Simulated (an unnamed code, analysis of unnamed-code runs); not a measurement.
# Charge state −1 of In_Si in SiO2 (P3_221), part 2 of 2

Aim: the structure, spin and electronic states of In_Si in SiO2 (P3_221) with charge −1. The model is a cell of 72 host atoms with 1 Si taken out and 1 In put in.

unnamed code; plane-wave PAW DFT, PBE; relaxation and single points of a defect supercell at fixed charge in a uniform background.

So far: The structure; Relaxation, PBE.

### Step 3. Single point

Level of this step: plane-wave PAW DFT, PBE; single point of a charged defect supercell on the structure relaxed with PBE; PAW set soft_1 (unnamed code).

This run also reports how far each state near the gap is spread.

The input, qm1.point/input.yaml:

```yaml
crystal:
  checkpoint: "../qm1.relax_smeared.run"
  host: checkpoint
total_charge: -1
basis:
  ecutwfc: 420
  xc_grid: 2
hamiltonian:
  xc: pbe
  pseudopotentials: { kind: paw, paw: { folder: soft_1 } }
kpoints:
  mp_grid: { grid: [1, 1, 1] }
scf:
  occupations: { method: fermi_dirac, width: 0.01 }
  max_iter: 100
output:
  forces: true
  eigenvalues: true
  charged_corrections:
    epsilon: [2.49, 2.49, 2.52]
    static_epsilon: [4.63, 4.63, 4.85]
    defect_position: [0.261763, 0.261763, 0.5]
  eigenstates: { localisation: true }
  populations: true
  band_densities: [{ bands: [v1, v1] }, { bands: [c1, c1] }]
  write_density: true
  write_potential: true
  volumetric_format: npy
checkpoint:
  read: "../qm1.relax_smeared.run"
  write: "../qm1.point.run"
  compress: false
  write_wavefunctions: false
  write_every: 100000
```

Started as:

```bash
> dft run input.yaml --threads 4 --pin off --max-ram 7536MiB --backend cpu --events-out ev --progress --plain --runs-dir out
```

Numbers of over 12 decimals in the logs are rounded to 6 here.

Log:

```text
[...]
crystal.checkpoint: the structure is that of <dir>, a `relax` run, at its step 9: its result, under pbe at a charge of -1 e; 72 atoms read, 0 with a starting moment; crystal.structure_sha256 for this input is
[...]
Crystal: 72 atoms, lattice volume = 962.197 Å³
Basis set: ecut = 420 eV, 18793 PW (Γ), exchange–correlation on 144×144×150 points (8 copies of the dense FFT grid, shifted against one another)
Bands: 269, of which v1, the nominal top of the filled ones, is band 197 counted from 1 (196 counted from 0)
Symmetry: 1 space group operations
[...]
k-points: 1
[...]
Stability of the state it starts from, as read at its close in the unpolarized treatment: not read negative (Ritz values of 1 − χ₀K, real part plus size of imaginary part, from 1.0 to 1.3, by its mixing steps under no symmetry)
[...]
SCF iter   1: F=—  HF=-47530.388022 eV  |F-HF|=—  |Δ(HF+E_count)|=         —  Δρ=3.04e-6  dr2=7.37e-8  ethr=5.93e-11  ⟨swp⟩=5.0  Hψ=645  notcnv=0
[...]
SCF iter   2: F=-47530.388022 eV  HF=-47530.388022 eV  |F-HF|=4.82e-9  |Δ(HF+E_count)|=   1.91e-9  Δρ=1.12e-6  dr2=1.27e-8  ethr=1.87e-11  ⟨swp⟩=10.0  Hψ=1650  notcnv=0
SCF 1 converged in 2 iterations: F = -47530.388022 eV  dr2 = 1.27e-8
[...]
SCF converged after 2 iterations
Free energy (F): -47530.388022 eV
[...]
Internal energy: -47530.388022 eV  (E = F + TS)
E sigma→0 (E₀):  -47530.388022 eV
Fermi energy:    5.080012 eV
[...]
--- Forces (eV/Å), atoms counted from 1 ---
  atom   1  Si    -0.00072479    -0.00023533    -0.00033019
  atom   2  Si    -0.00017745     0.00012196     0.00208148
  atom   3  Si    -0.00170028    -0.00120487    -0.00035502
  [... 1 atom left out ...]
  atom   5  O     -0.00075077     0.00203073    -0.00029814
  [... 1 atom left out ...]
  atom   7  O      0.00026638    -0.00168843    -0.00068248
  [... 2 atoms left out ...]
  atom  10  Si    -0.00113305     0.00135174    -0.00029866
  atom  11  In     0.00044766    -0.00184617     0.00100470
  [... 3 atoms left out ...]
  atom  15  O      0.00060614     0.00270115    -0.00136054
  [... 1 atom left out ...]
  atom  17  O      0.00100865    -0.00133275    -0.00004532
  [... 3 atoms left out ...]
  atom  21  Si    -0.00057827    -0.00020099     0.00203093
  [... 1 atom left out ...]
  atom  23  O     -0.00014350     0.00080555     0.00054777
  [... 22 atoms left out ...]
  atom  46  Si     0.00111036     0.00068101    -0.00098889
  [... 26 atoms left out ...]
  max |Σ_I F_I| component: 2.80e-5 eV/Å
[...]
F Makov-Payne    = n/a  (the rows are of the electrons' constant alone; dft place-levels tells what screens the charge)
[...]
--- Band table (eV) ---
[...]
--- Löwdin populations: 72 sites ---
  site symbol       q [e]
     0     Si      2.2747
     1     Si      2.2756
     2     Si      2.3174
  [... 1 atom left out ...]
     4      O      6.7927
  [... 1 atom left out ...]
     6      O      6.7903
  [... 2 atoms left out ...]
     9     Si      2.3175
    10     In     11.7040
  [... 3 atoms left out ...]
    14      O      6.7902
  [... 1 atom left out ...]
    16      O      6.7927
  [... 3 atoms left out ...]
    20     Si      2.3159
  [... 1 atom left out ...]
    22      O      6.7612
  [... 22 atoms left out ...]
    45     Si      2.3160
  [... 26 atoms left out ...]
  spilling = 0.013102 (of n_electrons = 394.000000)
--- Band densities, each state counted as filled ---
  window                                       electrons  max residual (eV)  cut levels
  bands: [v1, v1]                               2.000000             1.3e-9           0
  bands: [c1, c1]                               2.000000             8.4e-5           0
```

Elapsed: 9.8 s, on 4 threads of Arm Neoverse N1, shared host; peak memory 1.1 GiB.

From eigenstates.tsv, first k-point; energies on the run's zero. The participation number counts the atoms that a state is spread over, of 72; bands count from 0.

| spin | band | energy (eV) | occupation | participation | largest share on | share |
| --- | --- | --- | --- | --- | --- | --- |
| both | 191 | 2.188 | 2.00 | 13.9 | O7 | 0.15 |
| both | 192 | 2.219 | 2.00 | 11.0 | O5 | 0.16 |
| both | 193 | 2.532 | 2.00 | 7.0 | O5 | 0.25 |
| both | 194 | 2.572 | 2.00 | 7.2 | O7 | 0.23 |
| both | 195 | 2.585 | 2.00 | 7.4 | O15 | 0.23 |
| both | 196 | 2.643 | 2.00 | 7.8 | O17 | 0.18 |
| both | 197 | 7.517 | 0.00 | 35.2 | In11 | 0.11 |
| both | 198 | 8.710 | 0.00 | 13.4 | In11 | 0.23 |
| both | 199 | 9.634 | 0.00 | 61.6 | O36 | 0.03 |
| both | 200 | 9.795 | 0.00 | 45.8 | O61 | 0.04 |
| both | 201 | 9.902 | 0.00 | 64.5 | O36 | 0.03 |

Under PBE at the zone centre alone, the highest filled state is spread over 8 of 72 atoms, and the lowest empty one, 4.87 eV above it, is spread over 35 of 72 atoms.

Löwdin populations of the atoms near the centre, and their excess over far atoms of the same element, which can also hold differences between inequivalent host sites (the log counts sites from 0):

| atom | distance from the centre (Å) | electrons | excess |
| --- | --- | --- | --- |
| In11 | 0.18 | 11.704 | - |
| O7 | 1.92 | 6.790 | 0.031 |
| O15 | 1.93 | 6.790 | 0.030 |
| O17 | 2.11 | 6.793 | 0.033 |
| O5 | 2.11 | 6.793 | 0.033 |
| Si3 | 3.14 | 2.317 | 0.039 |
| Si10 | 3.14 | 2.317 | 0.039 |
| Si21 | 3.32 | 2.316 | 0.038 |

Smooth density of the highest filled band in the ac plane at fractional y = 0.262, through the centre, with atoms of Si and O and In within 0.45 Å of it.

Ten steps, logarithmic in the rise over the least value, from '0' (0.00 Å⁻³) to '9' (0.31 Å⁻³), each cell a mean:
```
0000000000000000000000000000
0000000000000000000000000000
0000000000000000000000000000
0000000000000001100000000000
0000000000000001110000000000
0000111000000000000000000000
0013453200000000000010000000
0025786310011100000232000000
0014786310123200010242000100
0000233100233453012111002321
2000000000027985201100001355
1000001210037985200000000143
0000002110024543100000000011
0000000010001111000000000000
0000000222000000000000000000
0000002332100000000000000000
0000001222100000000000000000
0000000111000000000000000000
0000000000000000000000000000
0000000000000000000000000000
0000110000000000001000000000
0000000000010000001100000000
0000000000000000000000000000
0000000000000000000000000000
```
Columns run along a (10.0 Å), rows up along c (11.0 Å). Atoms in or near the plane, at fractional coordinates: Si at (0.01, 0.17), Si at (0.27, 0.00), O at (0.13, 0.10), O at (0.43, 0.07), Si at (0.00, 0.68), In at (0.28, 0.50), O at (0.48, 0.55), Si at (0.50, 0.17), Si at (0.76, 0.00), O at (0.92, 0.07), Si at (0.52, 0.67), Si at (0.78, 0.51), O at (0.94, 0.56).

Smooth density of the lowest empty band in the ac plane at fractional y = 0.262, through the centre, with atoms of Si and O and In within 0.45 Å of it.

Values in units of 1e-2 Å⁻³, 13 rows by 16 columns, each cell a mean:
```
 0.1  0.2  0.3  0.3  0.2  0.2  0.1  0.1  0.1  0.2  0.2  0.3  0.2  0.3  0.1  0.1
 0.1  0.2  0.2  0.1  0.1  0.1  0.2  0.1  0.1  0.1  0.2  0.1  0.1  0.2  0.2  0.1
 0.0  0.2  0.2  0.2  0.2  0.2  0.2  0.1  0.0  0.0  0.1  0.1  0.1  0.1  0.1  0.1
 0.2  0.4  0.2  0.1  0.2  0.3  0.3  0.3  0.1  0.1  0.1  0.1  0.1  0.2  0.2  0.2
 0.2  0.2  1.3  0.7  0.5  0.7  0.2  0.2  0.4  0.3  0.3  0.4  0.1  0.1  0.1  0.1
 0.1  0.3  0.6  0.8  1.5  1.5  1.4  3.7  0.3  0.4  0.2  0.2  0.2  0.1  0.9  1.1
 0.2  0.9  2.5  2.4 -1.0  1.5  0.7  0.7  0.1  0.3  0.2  0.2  0.2  0.2  0.1  0.2
 0.3  0.6  1.4  1.8  1.5  2.1  1.1  0.3  0.2  0.2  0.2  0.1  0.1  0.2  0.2  0.2
 0.1  0.2  0.4  0.3  0.2  0.5  0.5  0.2  0.1  0.1  0.1  0.1  0.1  0.1  0.2  0.1
 0.1  0.2  0.2  0.2  0.2  0.3  0.3  0.2  0.0  0.1  0.1  0.2  0.2  0.2  0.2  0.2
 0.2  0.2  0.1  0.1  0.1  0.2  0.2  0.3  0.2  0.1  0.1  0.1  0.1  0.1  0.2  0.2
 0.1  0.1  0.7  0.2  0.1  0.1  0.6  0.2  0.1  0.1  0.5  0.1  0.1  0.1  0.6  0.2
 0.1  0.1  0.1  0.1  0.1  0.1  0.5  0.1  0.1  0.1  0.1  0.1  0.1  0.1  0.4  0.1
```
Columns run along a (10.0 Å), rows up along c (11.0 Å). Atoms in or near the plane, at fractional coordinates: Si at (0.01, 0.17), Si at (0.27, 0.00), O at (0.13, 0.10), O at (0.43, 0.07), Si at (0.00, 0.68), In at (0.28, 0.50), O at (0.48, 0.55), Si at (0.50, 0.17), Si at (0.76, 0.00), O at (0.92, 0.07), Si at (0.52, 0.67), Si at (0.78, 0.51), O at (0.94, 0.56).

Electrostatic potential energy in the ac plane at fractional y = 0.262, through the centre, with atoms of Si and O and In within 0.45 Å of it. With pseudopotentials it is smooth inside the atoms' cores, unlike the true potential.

Ten even steps from '0' (-32 eV) to '9' (10 eV), each cell a mean:
```
9999840212799999998401027999
9999875346899999998754478999
9999998889999999999988899999
9999999999999999999999999999
8999999999999998999999999999
6689999999999877789999999987
0148999999997411268999999862
2126779999986113047799999840
0046458999997311054258999852
5688877667884234675346676202
8999862013761048998631123001
9999730000575579998514404436
9999840001589999998621116899
9999874335899999999875468999
9999998888999999999998899999
9999999999999999999999999999
9999999999999988999999999999
6789999999998777899999999987
0147999999986212589999999862
4116899999973020278999999840
1024348999874100353589998641
4563016777301445741266773004
8887442114201688976421131006
9999730421557999997315215569
```
Columns run along a (10.0 Å; values clipped at the 3rd and 97th percentile), rows up along c (11.0 Å). Atoms in or near the plane, at fractional coordinates: Si at (0.01, 0.17), Si at (0.27, 0.00), O at (0.13, 0.10), O at (0.43, 0.07), Si at (0.00, 0.68), In at (0.28, 0.50), O at (0.48, 0.55), Si at (0.50, 0.17), Si at (0.76, 0.00), O at (0.92, 0.07), Si at (0.52, 0.67), Si at (0.78, 0.51), O at (0.94, 0.56).

From the caveats of place-levels on the PBE run of this state at the zone centre alone, each cut to its opening words:

- charge −1: it parts from the run at its places by a charge that spreads by about 2.7 Å along one vector (1.9 Å or more is wide), by its potential at epsilon [2.49, 2.49, [...]
- charge −1: its only k-point is the zone centre, where a defect's energies can be off by tenths of an eV or more
- charge −1: its displacements don't fall off away from the defect: farther atoms stand 0.094 Å off the host's places

### Step 4. Results

```
charge                                                                 : −1
total moment                                                           : none, the run has no spin polarisation
energy gained in the first finished relaxation of this state as set up : 13.53 eV, from the randomly displaced start
largest displacement from the ideal sites                              : 0.58 Å
neighbours of In11                                                     : O 2.01, O 2.01, O 2.02, O 2.02, Si 3.22, Si 3.23, Si 3.26, Si 3.26 Å
move of In11 off its site                                              : 0.17 Å
highest filled state at the first k-point                              : spread over 8 of 72 atoms
lowest empty state at the first k-point                                : 4.87 eV above it, spread over 35 of 72 atoms
```

What this shows: At charge −1 the cell relaxes by 13.53 eV from its start (a figure that depends in part on that start) in its first finished relaxation; after the last one (PBE) atoms stand up to 0.58 Å from the ideal sites; at the first k-point the highest filled state is spread over 8 of 72 atoms and the lowest empty one lies 4.87 eV above it. place-levels (PBE) holds charge −1 at 0 μB. The energy fell by 13.534 eV from the randomly displaced start; against the sites as typed, O5 ends farthest off, by 0.58 Å, once the mean shift is taken out. Against a neutral run at the same places, place-levels reads the difference in charge as wide (2.69 Å where it is widest against the cell, wide from 1.91 Å); the carrier so read can be that of either run. Limits: sampling at the zone centre alone can move energies of charged and open-shell states by tenths of an eV or more in cells of this size; PBE makes the gap too small and tends to spread out bound carriers; spin–orbit coupling, which can matter with heavy atoms, is left out.

[Logs are printed without paths, hosts, clocks, repeated set-up lines and the standing remarks that a program may print on its own settings, such as how far it seeks lower states.]

[Hosts, paths, dates, database ids (printed as entryN), source tags and the programs' standing remarks are cut or masked in the printed files.]

[A defect's name tells the site on which it was built; relaxed atoms can leave that site.]

[For some hosts the program warned that the k-mesh of the response run may be too coarse for force constants and the static dielectric constant; such warnings are not shown here.]
